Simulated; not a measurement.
# Magnetic state of CeAl3Pd2 from several starts, part 2 of 2

A self-consistent run ends on one state, which hangs on the start. Several orders of CeAl3Pd2 are therefore started and their energies compared.

Plane-wave spin-polarised DFT; first run at PBE with U = 6 eV on Ce f; each input names its own settings.

So far, largest site moment (μB): step 2 (order 1, typed as ferro +) 0.989; step 3 (start 2: antiferro q=(0,1/2,1/2) +−) 0.993.

In doubt: a part-filled 4f shell, where there is one, can sit in one of many states (steps 4, 5, 6), so energies may not be the lowest and differences between runs may mislead.

## Step 4: Run 3 (antiferro q=(0,1/2,0) +−)

Level of this step: PBE with U = 6 eV on Ce f; plane-wave spin-polarised DFT, collinear, default PAW files, self-consistent single point.

The density is converged from the given moments; the state reached depends on that start.

To compare like with like, the orbital state of the lowest run so far is carried over.

This order needs a doubled cell of 12 atoms.

This run holds the same structure in another cell (c 6.890 → 4.213 Å, α 37.7 → 90.0°, β 113.3 → 90.0°).

File input.yaml:

```yaml
crystal:
  lattice:
    - [5.4521, 0.0, 0.0]
    - [-5.4521, 9.443314208, 0.0]
    - [0.0, 0.0, 4.2129]
  atoms:
    - { symbol: Ce, position: [0.0, 0.0, 0.0], spin: 1.0 }
    - { symbol: Ce, position: [0.0, 0.5, 0.0], spin: -1.0 }
    - { symbol: Al, position: [0.5, 0.0, 0.5] }
    - { symbol: Al, position: [0.5, 0.5, 0.5] }
    - { symbol: Al, position: [0.5, 0.25, 0.5] }
    - { symbol: Al, position: [0.5, 0.75, 0.5] }
    - { symbol: Al, position: [0.0, 0.25, 0.5] }
    - { symbol: Al, position: [0.0, 0.75, 0.5] }
    - { symbol: Pd, position: [0.3333333333, 0.3333333334, 0.0] }
    - { symbol: Pd, position: [0.3333333333, 0.8333333333, 0.0] }
    - { symbol: Pd, position: [0.6666666667, 0.1666666666, 0.0] }
    - { symbol: Pd, position: [0.6666666667, 0.6666666666, 0.0] }
magnetization:
  spin_polarized: true
kpoints:
  mp_grid: { grid: [8, 4, 10] }
hamiltonian:
  xc: pbe
  hubbard:
    occupation_matrices:
      a0_more:
        matrix:
          - [0.0034, 0.0, 0.0, 0.0, 0.0001, 0.0, 0.0]
          - [0.0, 0.4746, 0.2712, 0.0, 0.0, 0.0001, 0.4107]
          - [0.0, 0.2712, 0.1612, 0.0, 0.0, 0.0002, 0.2371]
          - [0.0, 0.0, 0.0, 0.0042, 0.0001, 0.0, 0.0]
          - [0.0001, 0.0, 0.0, 0.0001, 0.0044, 0.0, 0.0]
          - [0.0, 0.0001, 0.0002, 0.0, 0.0, 0.0054, 0.0002]
          - [0.0, 0.4107, 0.2371, 0.0, 0.0, 0.0002, 0.3665]
      a0_less:
        matrix:
          - [0.0033, 0.0, 0.0, 0.0, 0.0, 0.0, 0.0]
          - [0.0, 0.0038, -0.0003, 0.0, 0.0, 0.0, -0.0004]
          - [0.0, -0.0003, 0.0041, 0.0, 0.0, 0.0001, -0.0002]
          - [0.0, 0.0, 0.0, 0.0039, 0.0, 0.0, 0.0]
          - [0.0, 0.0, 0.0, 0.0, 0.004, 0.0, 0.0]
          - [0.0, 0.0, 0.0001, 0.0, 0.0, 0.0052, 0.0]
          - [0.0, -0.0004, -0.0002, 0.0, 0.0, 0.0, 0.0059]
    sites:
      - { site: 0, l: f, u_eff: 6.0, starting_ns: [{ spin: up, occupation_matrix: a0_more }, { spin: down, occupation_matrix: a0_less }] }
      - { site: 1, l: f, u_eff: 6.0, starting_ns: [{ spin: up, occupation_matrix: a0_less }, { spin: down, occupation_matrix: a0_more }] }
scf:
  occupations: { method: fermi_dirac, width: 0.15 }
  lower_state_search: "off"
checkpoint:
  write: ground.run
  compress: false
  write_wavefunctions: false
  write_every: 100000
```

The run is started by

```console
dft run input.yaml --threads 4 --pin off --max-ram 8192MiB --backend cpu --events-out ev --progress --plain --runs-dir out
```

Numbers of over 12 decimals in the logs are rounded to 6 here.

What it wrote:

```text
[...]
Crystal: 12 atoms, lattice volume = 216.905 Å³
Basis set: ecut = 420 eV, 4195 PW (Γ)
Bands: 70, of which v1, the nominal top of the filled ones, is band 57 counted from 1 (56 counted from 0)
Symmetry: 4 space group operations
k-points: 108 of 320
[...]
Starting moments: Σ|m| = 2 μB on 2 of 12 sites
[...]
k-point 1 ↑: bands = [... 53 lower, 12.3225, 12.3615, 12.6203, 12.7186, 12.8001, 13.6767, 14.2289, 14.8744, ... 15 higher]
  k-point 2 ↑: bands = [... 53 lower, 11.6435, 12.0401, 12.5129, 12.5502, 12.5807, 13.4638, 14.4613, 14.6089, ... 15 higher]
  k-point 107 ↓: bands = [... 53 lower, 12.1939, 12.2131, 12.2726, 12.3057, 12.8354, 12.8588, 14.2329, 14.2868, ... 15 higher]
Occupation matrices written to <dir>
[key lines of the parts left out:]
SCF converged after 16 iterations (14 of them on 70 bands)
Magnetization: -0.0000 μB (57.0000 up, 57.0000 down)
Free energy (F): -44276.147765 eV
Fermi energy:    12.945501 eV
```

It took 88 s on 4 threads of Intel Xeon 6975P-C (Granite Rapids), shared host; peak memory 3.1 GiB; 5.7 min of CPU time.

Site moment by atom:

| atom | site moment (μB) |
| --- | --- |
| Ce1 | 0.992 |
| Ce2 | -0.992 |
| Al3 | -0.002 |
| Al4 | 0.002 |
| Al5 | 0.000 |
| Al6 | 0.000 |
| Al7 | 0.000 |
| Al8 | 0.000 |
| Pd9 | -0.003 |
| Pd10 | 0.003 |
| Pd11 | 0.003 |
| Pd12 | -0.003 |

The run ends antiferromagnetic, with moments up to 0.992 μB.

## Step 5: Run 4 (antiferro q=(0,0,1/2) +−)

To compare like with like, the orbital state of the lowest run so far is carried over.

The cell is doubled to 12 atoms to hold this order.

This run holds the same structure in another cell (b 10.904 → 5.452 Å, c 4.213 → 8.426 Å).

input.yaml, the sections that differ from step 4:

```yaml
crystal:
  lattice:
    - [5.4521, 0.0, 0.0]
    - [-2.72605, 4.721657104, 0.0]
    - [0.0, 0.0, 8.4258]
  atoms:
    - { symbol: Ce, position: [0.0, 0.0, 0.0], spin: 1.0 }
    - { symbol: Ce, position: [0.0, 0.0, 0.5], spin: -1.0 }
    - { symbol: Al, position: [0.5, 0.0, 0.25] }
    - { symbol: Al, position: [0.5, 0.0, 0.75] }
    - { symbol: Al, position: [0.5, 0.5, 0.25] }
    - { symbol: Al, position: [0.5, 0.5, 0.75] }
    - { symbol: Al, position: [0.0, 0.5, 0.25] }
    - { symbol: Al, position: [0.0, 0.5, 0.75] }
    - { symbol: Pd, position: [0.3333333333, 0.6666666667, 0.0] }
    - { symbol: Pd, position: [0.3333333333, 0.6666666667, 0.5] }
    - { symbol: Pd, position: [0.6666666667, 0.3333333333, 0.0] }
    - { symbol: Pd, position: [0.6666666667, 0.3333333333, 0.5] }
kpoints:
  mp_grid: { grid: [8, 8, 5] }
# magnetization, hamiltonian, scf, checkpoint: as in step 4
```

What it wrote:

```text
[...]
Crystal: 12 atoms, lattice volume = 216.905 Å³
Basis set: ecut = 420 eV, 4175 PW (Γ)
Bands: 70, of which v1, the nominal top of the filled ones, is band 57 counted from 1 (56 counted from 0)
Symmetry: 4 space group operations
k-points: 102 of 320
[...]
Starting moments: Σ|m| = 2 μB on 2 of 12 sites
[...]
k-point 1 ↑: bands = [... 53 lower, 12.0305, 12.3074, 12.3220, 12.3605, 12.6203, 12.7211, 12.8008, 14.7472, ... 15 higher]
  k-point 2 ↑: bands = [... 53 lower, 11.5568, 12.0372, 12.3948, 12.4157, 12.5129, 12.6016, 13.4625, 14.3600, ... 15 higher]
  k-point 101 ↓: bands = [... 53 lower, 11.5450, 11.6482, 12.0025, 12.5505, 14.0736, 14.4595, 14.6165, 14.8175, ... 15 higher]
Occupation matrices written to <dir>
[key lines of the parts left out:]
SCF converged after 16 iterations (14 of them on 70 bands)
Magnetization: 0.0000 μB (57.0000 up, 57.0000 down)
Free energy (F): -44276.148527 eV
Fermi energy:    12.945673 eV
```

The job ended after 45 s (4 threads; peak memory 2.7 GiB; 2.9 min of CPU time).

The run ends antiferromagnetic, with moments up to 0.992 μB, 0.0550 meV an atom below the first run in free energy.

## Step 6: Order 5, typed as ferro +

An open shell under U can end in several orbital states, so this order is run again from the occupation matrices of the lowest run so far.

Changes to input.yaml since step 5:

```diff
@@ -4,16 +4,10 @@
     - [-2.72605, 4.721657104, 0.0]
-    - [0.0, 0.0, 8.4258]
+    - [0.0, 0.0, 4.2129]
   atoms:
     - { symbol: Ce, position: [0.0, 0.0, 0.0], spin: 1.0 }
-    - { symbol: Ce, position: [0.0, 0.0, 0.5], spin: -1.0 }
-    - { symbol: Al, position: [0.5, 0.0, 0.25] }
-    - { symbol: Al, position: [0.5, 0.0, 0.75] }
-    - { symbol: Al, position: [0.5, 0.5, 0.25] }
-    - { symbol: Al, position: [0.5, 0.5, 0.75] }
-    - { symbol: Al, position: [0.0, 0.5, 0.25] }
-    - { symbol: Al, position: [0.0, 0.5, 0.75] }
+    - { symbol: Al, position: [0.5, 0.0, 0.5] }
+    - { symbol: Al, position: [0.5, 0.5, 0.5] }
+    - { symbol: Al, position: [0.0, 0.5, 0.5] }
     - { symbol: Pd, position: [0.3333333333, 0.6666666667, 0.0] }
-    - { symbol: Pd, position: [0.3333333333, 0.6666666667, 0.5] }
     - { symbol: Pd, position: [0.6666666667, 0.3333333333, 0.0] }
-    - { symbol: Pd, position: [0.6666666667, 0.3333333333, 0.5] }
 magnetization:
@@ -21,3 +15,3 @@
 kpoints:
-  mp_grid: { grid: [8, 8, 5] }
+  mp_grid: { grid: [8, 8, 10] }
 hamiltonian:
@@ -46,3 +40,2 @@
       - { site: 0, l: f, u_eff: 6.0, starting_ns: [{ spin: up, occupation_matrix: a0_more }, { spin: down, occupation_matrix: a0_less }] }
-      - { site: 1, l: f, u_eff: 6.0, starting_ns: [{ spin: up, occupation_matrix: a0_less }, { spin: down, occupation_matrix: a0_more }] }
 scf:
```

What it wrote:

```text
[...]
Crystal: 6 atoms, lattice volume = 108.452 Å³
Basis set: ecut = 420 eV, 2085 PW (Γ)
Bands: 35, of which v1, the nominal top of the filled ones, is band 29 counted from 1 (28 counted from 0)
Symmetry: 4 space group operations
k-points: 204 of 640
[...]
Starting moments: Σ|m| = 1 μB on 1 of 6 sites
[...]
k-point 1 ↑: bands = [... 25 lower, 10.7455, 11.4637, 12.3784, 12.6135, 12.7516, 12.8065, 15.5832, 15.6235, ... 6 higher]
  k-point 2 ↑: bands = [... 25 lower, 11.0669, 11.0729, 12.0680, 12.5090, 12.6166, 13.4058, 15.9789, 15.9961, ... 6 higher]
  k-point 203 ↓: bands = [... 25 lower, 11.0856, 12.3560, 12.5246, 13.4826, 14.8472, 15.0313, 15.6096, 16.1361, ... 6 higher]
Occupation matrices written to <dir>
[key lines of the parts left out:]
SCF converged after 16 iterations (13 of them on 35 bands)
Magnetization: 1.0242 μB (29.0121 up, 27.9879 down)
Free energy (F): -22138.073934 eV
Fermi energy:    12.945912 eV
```

Elapsed: 33 s, on 4 threads; peak memory 1.7 GiB; 2.1 min of CPU time.

The run ends ferromagnetic, with moments up to 0.989 μB.

It ends on the same state as the earlier run of this order.

## Step 7: The states side by side

Lowest of the starts tried; no proof of the ground state. Ranking, by row:

| typed order | final state | order kept | energy over the lowest (meV an atom) | energy (meV a magnetic atom) | largest moment (μB) | net moment (μB a cell) | atoms |
| --- | --- | --- | --- | --- | --- | --- | --- |
| antiferro q=(0,1/2,1/2) +- | antiferromagnetic | yes | 0 | 0 | 0.993 | 0 | 12 |
| antiferro q=(0,0,1/2) +- | antiferromagnetic | yes | 0.177 | 1.06 | 0.992 | 0 | 12 |
| ferro + | ferromagnetic | yes | 0.232 | 1.39 | 0.989 | 1.024 | 6 |
| antiferro q=(0,1/2,0) +- | antiferromagnetic | yes | 0.24 | 1.441 | 0.992 | 0 | 12 |

## Step 8: What came out

| Item | Value |
| --- | --- |
| lowest state found | antiferromagnetic (typed antiferro q=(0,1/2,1/2) +−) |
| largest site moment in that state | 0.993 μB |
| net moment a cell in that state | 0 μB |
| next state | antiferromagnetic, 1.06 meV a magnetic atom higher |

Of the runs that finished, the antiferromagnetic state from the start «antiferro q=(0,1/2,1/2) +−» lies lowest, with moments up to 0.993 μB, 1.1 meV a magnetic atom below the next, another antiferromagnetic state. The two lowest states lie so close that the mesh, the functional or spin–orbit coupling could swap them. The moments on Ce change by no more than 1 % between the orders, so they keep their size. These are free energies at a smearing of 0.15 eV.

Caveats: The k meshes of the cells are not all equivalent, which blurs small differences. Only free energies at a smearing of 0.15 eV are compared; with states at the Fermi level the differences shift at zero width. Only the starts of this study were tried; further patterns, canted and longer-period orders are not in the ranking. The cell is a database entry; whether it is the phase that this substance takes at low temperature was not checked, so the results belong to this structure alone. The program's own search for lower states was off in the run that this rests on. Compounds of Ce, Sm and Yb can be of mixed valence; a U then imposes a local moment that the real crystal need not have. Open f shells have many stationary orbital fillings and no spin–orbit coupling acts here, so the state need not be the lowest and spin-only moments miss the orbital part.

[Logs and program files are shortened in this print: banners, set-up blocks, solver, clock and traceback lines can be left out without a mark of their own.]

[Logs are printed without paths, hosts, clocks, repeated set-up lines and the standing remarks that a program may print on its own settings, such as how far it seeks lower states.]

[Hosts, paths, dates, database ids (printed as entryN), source tags and the programs' standing remarks are cut or masked in the printed files.]

[Where a cell is said to come from a database of computed structures, the database is the Materials Project.]
